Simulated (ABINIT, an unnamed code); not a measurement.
# Do two plane-wave codes agree on LiF (Griceite)?, part 2 of 2

At matched settings, how closely do two programs agree for LiF (Griceite)?

ABINIT 10.8.3.22 (patched build) and the unnamed code; LDA and many-body steps on it, plane waves. Known limits of the many-body steps: not at the basis limit.

So far. Step 3 (Screening, 6×6×6 mesh, 24 bands, screening to 141.5 eV): Local fields lower ε∞ by 4 %. Step 4 (ABINIT, norm-conserving, Godby-Needs plasmon pole): The gap on the mesh goes from 8.86 eV to 13.53 eV, a correction of +4.66 eV.

## (6) ABINIT, norm-conserving, contour deformation

This step: G0W0 on LDA, plane waves, norm-conserving pseudopotentials.

run.abi reads:

```
acell 3*1.0 Angstrom
rprim 
  0.000000000000 2.014000000000 2.014000000000
  2.014000000000 0.000000000000 2.014000000000
  2.014000000000 2.014000000000 -0.000000000000
ntypat 2
znucl 3 9
natom 2
typat 1 2
xred 
  0.000000000000 0.000000000000 0.000000000000
  0.500000000000 0.500000000000 0.500000000000
pp_dirpath "pseudos"
pseudos "Li.upf, F.upf"
ecut 36
ngkpt 6 6 6
nshiftk 1
shiftk 0 0 0
kptopt 1
chksymbreak 0
istwfk *1
occopt 1
irdwfk 1
optdriver 4
nband 24
gwcalctyp 2
ecutsigx 36
symsigma 1
nkptgw 1
kptgw 
  0.0000000000 0.0000000000 0.0000000000
bdgw 
  3 9
ecuteps 5.2
irdscr 1
indata_prefix "in"
outdata_prefix "out"
tmpdata_prefix "tmp"
```

Launch:

```console
> abinit run.abi > log
```

Numbers of over 12 decimals in the logs are rounded to 6 here.

Log:

```text
.Version 10.8.3.22 of ABINIT. v10.8.2 released Aug 2026.

 Symmetries : space group Fm -3 m (#225); Bravais cF (face-center cubic)
[... echo of the input left out ...]
== DATASET  1 ==================================================================
-   mpi_nproc: 1, omp_nthreads: -1 (-1 if OMP is not activated)

--- !DatasetInfo
iteration_state: {dtset: 1, }
dimensions: {natom: 2, nkpt: 16, mband: 24, nsppol: 1, nspinor: 1, nspden: 1, mpw: 1158, }
cutoff_energies: {ecut:  36.0, pawecutdg:  -1.0, }
electrons: {nelect:   1.00000000E+01, charge:   0.00000000E+00, occopt:   1.00000000E+00, tsmear:   1.00000000E-02, }

 SIGMA: Calculation of the GW corrections

 Based on a program developped by R.W. Godby, V. Olevano, G. Onida, and L. Reining.
 Incorporated in ABINIT by V. Olevano, G.-M. Rignanese, and M. Torrent.
.Using double precision arithmetic ; gwpc =  8

[... cell and pseudopotentials left out ...]
--------------------------------------------------------------------------------

 ==== K-mesh for the wavefunctions ====
 Number of points in the irreducible wedge :    16
[... list of points left out ...]
 Together with 48 symmetry operations and time-reversal symmetry
 yields   216 points in the full Brillouin Zone.

 ==== Q-mesh for screening function ====
 Number of points in the irreducible wedge :    16
[... list of points left out ...]
 Together with 48 symmetry operations and time-reversal symmetry
 yields   216 points in the full Brillouin Zone.

 vcoul_init : cutoff-mode = AUXILIARY_FUNCTION
 q-points for optical limit:   1
     1)      0.000010    0.000020    0.000030
 setmesh: FFT mesh size selected  =    30x   30x   30
          total number of points  =        27000

 Number of electrons calculated from density =   10.0000; Expected =   10.0000
[...]
number of symmetry operations                      48
 number of k-points in BZ                          216
 number of q-points in BZ                          216
 number of frequencies for dSigma/dE                 9
 frequency step for dSigma/dE [eV]                0.25
 number of omega for Sigma on real axis              0
 max omega for Sigma on real axis  [eV]           0.00
 zcut for avoiding poles [eV]                     0.10

 EPSILON^-1 parameters (SCR file):
 dimension of the eps^-1 matrix on file             59
 dimension of the eps^-1 matrix used                59
 number of plane-waves for wavefunctions          1139
 number of bands                                    24
 number of q-points in IBZ                          16
 number of frequencies                              24
 number of real frequencies                         16
 number of imag frequencies                          8

 matrix elements of self-energy operator (all in [eV])

 Perturbative Calculation

--- !SelfEnergy_ee
iteration_state: {dtset: 1, }
kpoint     : [   0.000,    0.000,    0.000, ]
spin       : 1
KS_gap     :    8.864
QP_gap     :   13.505
Delta_QP_KS:    4.641
data: !SigmaeeData |
     Band     E0 <VxcDFT>   SigX SigC(E0)      Z dSigC/dE  Sig(E)    E-E0       E
        3  -1.366 -22.703 -30.606   4.930   0.816  -0.225 -25.130  -2.426  -3.792
        3   0.000   0.000   0.000   0.000   0.000   0.000   0.000   0.000   0.000
        4  -1.366 -22.703 -30.606   4.930   0.816  -0.225 -25.130  -2.426  -3.792
[...]
9  22.133 -10.804  -3.125  -3.865   0.853  -0.172  -7.549   3.255  25.388
        9   0.000   0.000   0.000  -0.046   0.000   0.000  -0.039  -0.039  -0.039

== END DATASET(S) ==============================================================
================================================================================

 -outvars: echo values of variables after computation  --------
           etotal      0.0000000000E+00
            nband          24
             nkpt          16
          spgroup         225
 [... the other variables as echoed above ...]

 Calculation completed.
```

Numbers from this step:

```
G0W0 gap on the points computed              : 13.50 eV
starting gap on the mesh                     : 8.864 eV
k of the valence top                         : 0, 0, 0
k of the conduction bottom                   : 0, 0, 0
Z at the valence top                         : 0.816
Z at the conduction bottom                   : 0.885
least direct G0W0 gap on the computed points : 13.50 eV
```

Against G0W0 in ABINIT (6×6×6 mesh, 24 bands, screening to 141.5 eV, Godby-Needs plasmon pole), the gap moves by −0.024 eV.

## (7) the unnamed code, norm-conserving, Godby-Needs plasmon pole

This step: unnamed code; G0W0 on LDA, plane waves, norm-conserving pseudopotentials.

G0W0 replaces the xc potential by the self-energy, built once from these orbitals. Only a window of levels is corrected, while the sums run over the empty bands that the input names.

input.yaml reads:

```yaml
crystal:
  lattice:
    - [0.0, 2.014, 2.014]
    - [2.014, 0.0, 2.014]
    - [2.014, 2.014, 0.0]
  atoms:
    - { symbol: Li, position: [0.0, 0.0, 0.0] }
    - { symbol: F, position: [0.5, 0.5, 0.5] }
kpoints:
  mp_grid: { grid: [6, 6, 6] }
hamiltonian:
  xc: lda
  pseudopotentials: { kind: nc, accuracy: standard }
scf:
  occupations: { method: fixed }
gw:
  n_empty_bands: 19
  ecut_chi: 141.5
  qp_bands: [v2, c2]
  qp_kpoints: [[0.0, 0.0, 0.0]]
  screening: { model: godby_needs }
  pair_densities: pseudo
  plasmon_pole_fit_frequency: 29.0505
basis:
  ecutwfc: 979.61
```

Launch:

```console
> dft run input.yaml --threads 1 --pin off --max-ram 1382MiB --backend cpu --events-out ev --progress --plain --runs-dir out
```

Log:

```text
Warning: basis.ecutwfc = 979.61 eV is below the records' recommended 1142.878222 eV, and the density's cutoff is lower with it unless basis.ecutrho_ratio is high enough to keep the records' density cutoff: compare with a run at a higher cutoff
Engine: dft, aarch64-unknown-linux-gnu
Pseudopotentials: kind: nc
Pseudopotential: Li, nc, valence charge 3, recommended cutoff 1006.821291 eV (normal), Li.nc.paw (PseudoDojo's, or run here from an input of PseudoDojo's; its table is named by hamiltonian.pseudopotentials.accuracy)
Pseudopotential: F, nc, valence charge 7, recommended cutoff 1142.878222 eV (normal), F.nc.paw (PseudoDojo's, or run here from an input of PseudoDojo's; its table is named by hamiltonian.pseudopotentials.accuracy)
Functional definition: SPW92
  exchange = slater_x
  correlation = pw_c
Crystal: 2 atoms, lattice volume = 16.338 Å³
Basis set: ecut = 979.61 eV, 1139 PW (Γ)
Bands: 9, of which v1, the nominal top of the filled ones, is band 5 counted from 1 (4 counted from 0)
Symmetry: 48 space group operations
Space group: Fm-3m (ITA 225), of the structure as read, at distance tolerance 2.5e-5 Å
k-points: 16 of 216
Non-local potential: Li, projectors of the file, l = 0: 2, l = 1: 2
Non-local potential: F, projectors of the file, l = 0: 2, l = 1: 2, l = 2: 1
Initial density: superposition of atomic densities (chi_scale 0.1, normalization cell, long waves kept (reshape's long-wave potential 0.00 eV rms))
Initial wavefunctions: pseudopotential atomic-orbital guess
Functional: x = slater, c = lda
SCF iter   1: F=—  HF=-866.353527 eV  |F-HF|=—  |Δ(HF+E_count)|=         —  Δρ=7.43e-2  dr2=3.93e-1  ethr=3.10e-3  ⟨swp⟩=4.5  Hψ=888  notcnv=0  defer=28
preconditioner: auto → none  [insulator: Δε(μ)=8.289 eV  Ē_g=21.631 eV  n_scr=0 (ndim 8)  ℏωp=26.0 eV  f_vac=0.000  ε∞_Penn≈2.4]
SCF iter   2: F=—  HF=-866.172339 eV  |F-HF|=—  |Δ(HF+E_count)|=   1.81e-1  Δρ=2.99e-2  dr2=7.46e-2  ethr=3.10e-3  ⟨swp⟩=2.1  Hψ=312  notcnv=0  defer=29
SCF iter   3: F=—  HF=-866.143310 eV  |F-HF|=—  |Δ(HF+E_count)|=   2.90e-2  Δρ=1.30e-2  dr2=1.44e-2  ethr=7.46e-4  ⟨swp⟩=2.7  Hψ=254  notcnv=0  defer=30
SCF iter   4: F=—  HF=-866.138439 eV  |F-HF|=—  |Δ(HF+E_count)|=   4.87e-3  Δρ=2.44e-3  dr2=1.67e-4  ethr=1.44e-4  ⟨swp⟩=2.8  Hψ=253  notcnv=0  defer=30
SCF iter   5: F=—  HF=-866.138463 eV  |F-HF|=—  |Δ(HF+E_count)|=   2.47e-5  Δρ=7.75e-5  dr2=3.54e-7  ethr=1.67e-6  ⟨swp⟩=1.5  Hψ=156  notcnv=0  defer=30
SCF iter   6: F=-866.138463 eV  HF=-866.138463 eV  |F-HF|=4.20e-10  |Δ(HF+E_count)|=   1.67e-7  Δρ=1.02e-5  dr2=5.25e-9  ethr=1.00e-9  ⟨swp⟩=4.8  Hψ=641  notcnv=0
SCF 1 converged in 6 iterations: F = -866.138463 eV  dr2 = 5.25e-9
NSCF: frozen V_eff on 16 k-points
G₀W₀ screening: q 1/16
[... further progress lines ...]
NSCF: frozen V_eff on 1 k-points
NSCF: frozen V_eff on 1 k-points
SCF converged after 6 iterations
Free energy (F): -866.138463 eV
Harris-Foulkes:  -866.138463 eV  (|F-HF|=4.20e-10)
Internal energy: -866.138463 eV  (E = F + TS)
E sigma→0 (E₀):  -866.138463 eV
Fermi energy:    0.500357 eV
--- Per-component energies (eV) ---
  E_band       = -119.468081
  E_kinetic    = 581.146496
  E_local      = -725.300047  (includes V_loc(G=0)·N_el)
  E_nonlocal   = -196.460998
  E_hartree    = 223.596150
  E_xc         = -191.990378
  E_vxc        = -226.045460  (∫ρ·V_xc dr)
  E_ewald      = -557.129686
  E_smearing   = -0.000000  (= −TS)
  E_closure    = 0.000000  (closes the sum)
  Σ components = -866.138463   (vs F -866.138463, Δ=0.00e0)
--- Band table (eV; the first three rows and the last of 16) ---
  k-point 0: bands = ["-39.1799", "-19.0118", "0.5004", "0.5004", "0.5004", "9.3643", "23.9989", "23.9989", "23.9989"]
  k-point 1: bands = ["-39.1627", "-18.9075", "-0.2357", "0.4399", "0.4399", "10.0580", "19.6497", "21.7786", "21.7786"]
  k-point 2: bands = ["-39.1283", "-18.6864", "-1.4946", "0.3250", "0.3250", "10.8767", "17.2131", "19.7312", "19.7312"]
  k-point 15: bands = ["-39.0926", "-18.3048", "-2.1307", "-1.1032", "-0.3605", "14.9999", "15.5489", "17.5991", "19.6429"]
--- G₀W₀: ω_p = 29.0505 eV, 216 q-points, 19 empty bands' worth ---
  eigenvalues of the whole cell's RPA ε∞ on this k-mesh (on a slab, of 1 + 4πα/V) = 2.0220, 2.0220, 2.0220; static W/v taken at q = 0 is 0.494549
  GN-PPA: 204020/849297 pairs with Re ω̃² < 0 across q-mesh
  bands read: the sum over 24 bands ends inside a degenerate multiplet in 1 slot, whose members it reads at an even weight; the widest, k=0: bands 24 to 25 (counted from 1) at 1/2 each
  `?` marks the rows in doubt; gw_qp.tsv's column doubts and the gw_qp event give each row's grounds
    ik  band        ε_KS         Σx   Σc(E_QP)       V_xc       Z   E_QP_lin       E_QP  E_QP is
     0     4      0.5004   -30.6559     5.5206   -22.7032  0.8263    -1.9630    -1.9317  root
     0     5      0.5004   -30.6559     5.5206   -22.7032  0.8263    -1.9630    -1.9317  root
     0     6      9.3643    -6.7917    -3.2132   -12.2186  0.8896    11.5935    11.5780  root
     0     7     23.9989    -3.1268    -4.3178   -10.8044  0.9220    27.5819    27.3587  root ?
```

The job ended after 3.5 s (1 thread; peak memory 0.26 GiB).

This step gave:

* G0W0 gap on the points computed: 13.51 eV
* starting gap on the mesh: 8.864 eV
* Z at the valence top: 0.8263
* Z at the conduction bottom: 0.8896
* k of the valence top: 0, 0, 0
* k of the conduction bottom: 0, 0, 0
* gap by the linearised equation: 13.56 eV

Against G0W0 in ABINIT (6×6×6 mesh, 24 bands, screening to 141.5 eV, Godby-Needs plasmon pole), the gap moves by −0.019 eV.

## (8) the unnamed code, PAW, contour deformation

This step: G0W0 on LDA, plane waves, PAW.

input.yaml, the sections that differ from step 7:

```yaml
hamiltonian:
  xc: lda
gw:
  n_empty_bands: 19
  ecut_chi: 141.5
  qp_bands: [v2, c2]
  qp_kpoints: [[0.0, 0.0, 0.0]]
  screening: { model: contour_deformation }
# crystal, kpoints, scf: as in step 7
# basis: removed
```

Log:

```text
[...]
Crystal: 2 atoms, lattice volume = 16.338 Å³
Basis set: ecut = 420 eV, 331 PW (Γ)
Bands: 9, of which v1, the nominal top of the filled ones, is band 5 counted from 1 (4 counted from 0)
Symmetry: 48 space group operations
[...]
k-points: 16 of 216
[...]
SCF iter   1: F=—  HF=-998.687222 eV  |F-HF|=—  |Δ(HF+E_count)|=         —  Δρ=2.14e-2  dr2=5.14e-2  ethr=1.77e-3  ⟨swp⟩=3.7  Hψ=763  notcnv=0  defer=28
[...]
SCF iter   6: F=-998.666391 eV  HF=-998.666391 eV  |F-HF|=5.42e-11  |Δ(HF+E_count)|=   4.26e-8  Δρ=9.15e-7  dr2=9.62e-11  ethr=9.76e-10  ⟨swp⟩=2.1  Hψ=637  notcnv=0
SCF 1 converged in 6 iterations: F = -998.666391 eV  dr2 = 9.62e-11
[...]
NSCF: frozen V_eff on 16 k-points
G₀W₀ screening: q 1/16
[... further progress lines ...]
[...]
SCF converged after 6 iterations
Free energy (F): -998.666391 eV
[...]
Internal energy: -998.666391 eV  (E = F + TS)
E sigma→0 (E₀):  -998.666391 eV
Fermi energy:    0.580965 eV
[...]
--- Band table (eV; the first three rows and the last of 16) ---
[...]
--- G₀W₀: contour deformation, 5 samples at zero and on the imaginary axis and 4 off it, 216 q-points, 19 empty bands' worth ---
[...]
0     4      0.5810   -31.9282     5.5819   -24.2774  0.8128    -1.5212    -1.4879  root
     0     5      0.5810   -31.9282     5.5819   -24.2774  0.8128    -1.5212    -1.4879  root
     0     6      9.4241    -7.8081    -3.2227   -13.2772  0.8842    11.6939    11.6705  root
     0     7     24.0334    -3.1225    -4.5414   -10.8285  0.8512    27.2835    27.1980  root
```

Run time: 2.6 s. Hardware: 1 thread; peak memory 0.24 GiB.

This step gave:

```
G0W0 gap on the points computed : 13.16 eV
starting gap on the mesh        : 8.843 eV
Z at the valence top            : 0.8128
Z at the conduction bottom      : 0.8842
k of the valence top            : 0, 0, 0
k of the conduction bottom      : 0, 0, 0
gap by the linearised equation  : 13.22 eV
```

Against G0W0 in ABINIT (6×6×6 mesh, 24 bands, screening to 141.5 eV, contour deformation), the gap moves by −0.347 eV.

## (9) the unnamed code, norm-conserving, contour deformation

This step: G0W0 on LDA, plane waves, norm-conserving pseudopotentials.

input.yaml: that of step 8 with these lines changed.

```diff
@@ -12,2 +12,3 @@
   xc: lda
+  pseudopotentials: { kind: nc, accuracy: standard }
 scf:
@@ -20 +21,4 @@
   screening: { model: contour_deformation }
+  pair_densities: pseudo
+basis:
+  ecutwfc: 979.61
```

Log:

```text
[...]
Crystal: 2 atoms, lattice volume = 16.338 Å³
Basis set: ecut = 979.61 eV, 1139 PW (Γ)
Bands: 9, of which v1, the nominal top of the filled ones, is band 5 counted from 1 (4 counted from 0)
Symmetry: 48 space group operations
[...]
k-points: 16 of 216
[...]
E sigma→0 (E₀):  -866.138463 eV
Fermi energy:    0.500357 eV
[...]
--- Band table (eV; the first three rows and the last of 16) ---
[...]
0     4      0.5004   -30.6559     5.5489   -22.7032  0.8162    -1.9490    -1.9034  root
     0     5      0.5004   -30.6559     5.5489   -22.7032  0.8162    -1.9490    -1.9034  root
     0     6      9.3643    -6.7917    -3.2274   -12.2186  0.8843    11.5860    11.5638  root
     0     7     23.9989    -3.1268    -4.5192   -10.8044  0.8521    27.2412    27.1574  root
[key lines of the parts left out:]
SCF converged after 6 iterations
Free energy (F): -866.138463 eV
```

The job ended after 3.9 s (1 thread; peak memory 0.23 GiB).

This step gave:

| Item | Value |
| --- | --- |
| G0W0 gap on the points computed | 13.47 eV |
| starting gap on the mesh | 8.864 eV |
| k of the valence top | 0, 0, 0 |
| k of the conduction bottom | 0, 0, 0 |
| gap by the linearised equation | 13.54 eV |

Against G0W0 in ABINIT (6×6×6 mesh, 24 bands, screening to 141.5 eV, contour deformation), the gap moves by −0.038 eV.

## (10) Side by side

Times are wall times on the hardware named with each run, good to a factor of about two. A run's time includes the screening step that it read.

```tsv
run	mesh	bands	screening cutoff (eV)	DFT gap (eV)	gap on the mesh (eV)	direct (eV)	ε∞ used	time
ABINIT, norm-conserving, Godby-Needs plasmon pole	6×6×6	24	141.5	8.864	13.529	13.529	2.02	-
ABINIT, norm-conserving, contour deformation	6×6×6	24	141.5	8.864	13.505	13.505	2.02	-
unnamed code, norm-conserving, Godby-Needs plasmon pole	6×6×6	24	141.5	8.864	13.510	-	2.02	3.5 s
unnamed code, PAW, contour deformation	6×6×6	24	141.5	8.843	13.158	-	2.03	2.6 s
unnamed code, norm-conserving, contour deformation	6×6×6	24	141.5	8.864	13.467	-	2.02	3.9 s
```

## (11) What came out

- ABINIT, norm-conserving, Godby-Needs plasmon pole: 13.529 eV
- ABINIT, norm-conserving, contour deformation: 13.505 eV
- unnamed code, norm-conserving, Godby-Needs plasmon pole: 13.510 eV
- unnamed code, PAW, contour deformation: 13.158 eV
- unnamed code, norm-conserving, contour deformation: 13.467 eV
- known limits: not at the basis limit

What this shows: unnamed code, norm-conserving, Godby-Needs plasmon pole lies −0.019 eV from ABINIT, norm-conserving, Godby-Needs plasmon pole; the starts differ by −0.0001 eV and the shifts by −0.019 eV. The unnamed code solves the quasiparticle equation for its root while ABINIT linearises it; linearised, the unnamed code gives 13.556 eV, +0.027 eV from ABINIT. The unnamed code, PAW, contour deformation lies −0.347 eV from ABINIT, norm-conserving, contour deformation; the starts differ by −0.021 eV and the shifts by −0.326 eV. The unnamed code solves the quasiparticle equation for its root while ABINIT linearises it; linearised, the unnamed code gives 13.215 eV, −0.290 eV from ABINIT. The unnamed code, norm-conserving, contour deformation lies −0.038 eV from ABINIT, norm-conserving, contour deformation; the starts differ by −0.0001 eV and the shifts by −0.038 eV. The unnamed code solves the quasiparticle equation for its root while ABINIT linearises it; linearised, the unnamed code gives 13.535 eV, +0.030 eV from ABINIT. Rows with PAW differ in potentials and in the treatment of core-valence exchange; only pairs with norm-conserving files and the same frequency model test the programs themselves. The unnamed code builds its density on the GW mesh itself and its time holds the whole chain; ABINIT read a density from a denser mesh. Bands and cutoff are finite, so the gap is not at the basis limit. The miss can reach some tenths of an eV and take either sign; the mesh is an error of its own. In the G0W0 runs levels were corrected at 1 k point alone, so a gap called «on the mesh» is the least over those, and an edge elsewhere would be missed.

[Paths, hosts, dates, memory and timing lines, banners, echoed tables and standing remarks are left out of the program output.]

[Logs are printed without paths, hosts, clocks, repeated set-up lines and the standing remarks that a program may print on its own settings, such as how far it seeks lower states.]

[Runs of the session that timed out or met a known fault of the program may be left out.]

[Hosts, paths, dates, database ids (printed as entryN), source tags and the programs' standing remarks are cut or masked in the printed files.]

[G0W0 gaps are taken among the corrected bands and points alone; a level outside them can change the order at an edge.]

[Where the unnamed code stands beside ABINIT at settings called matched, ABINIT's density can come from a denser mesh and the files from another edition; pairs whose starting gaps differed by over 0.03 eV were left out, so agreement reads better than it is.]
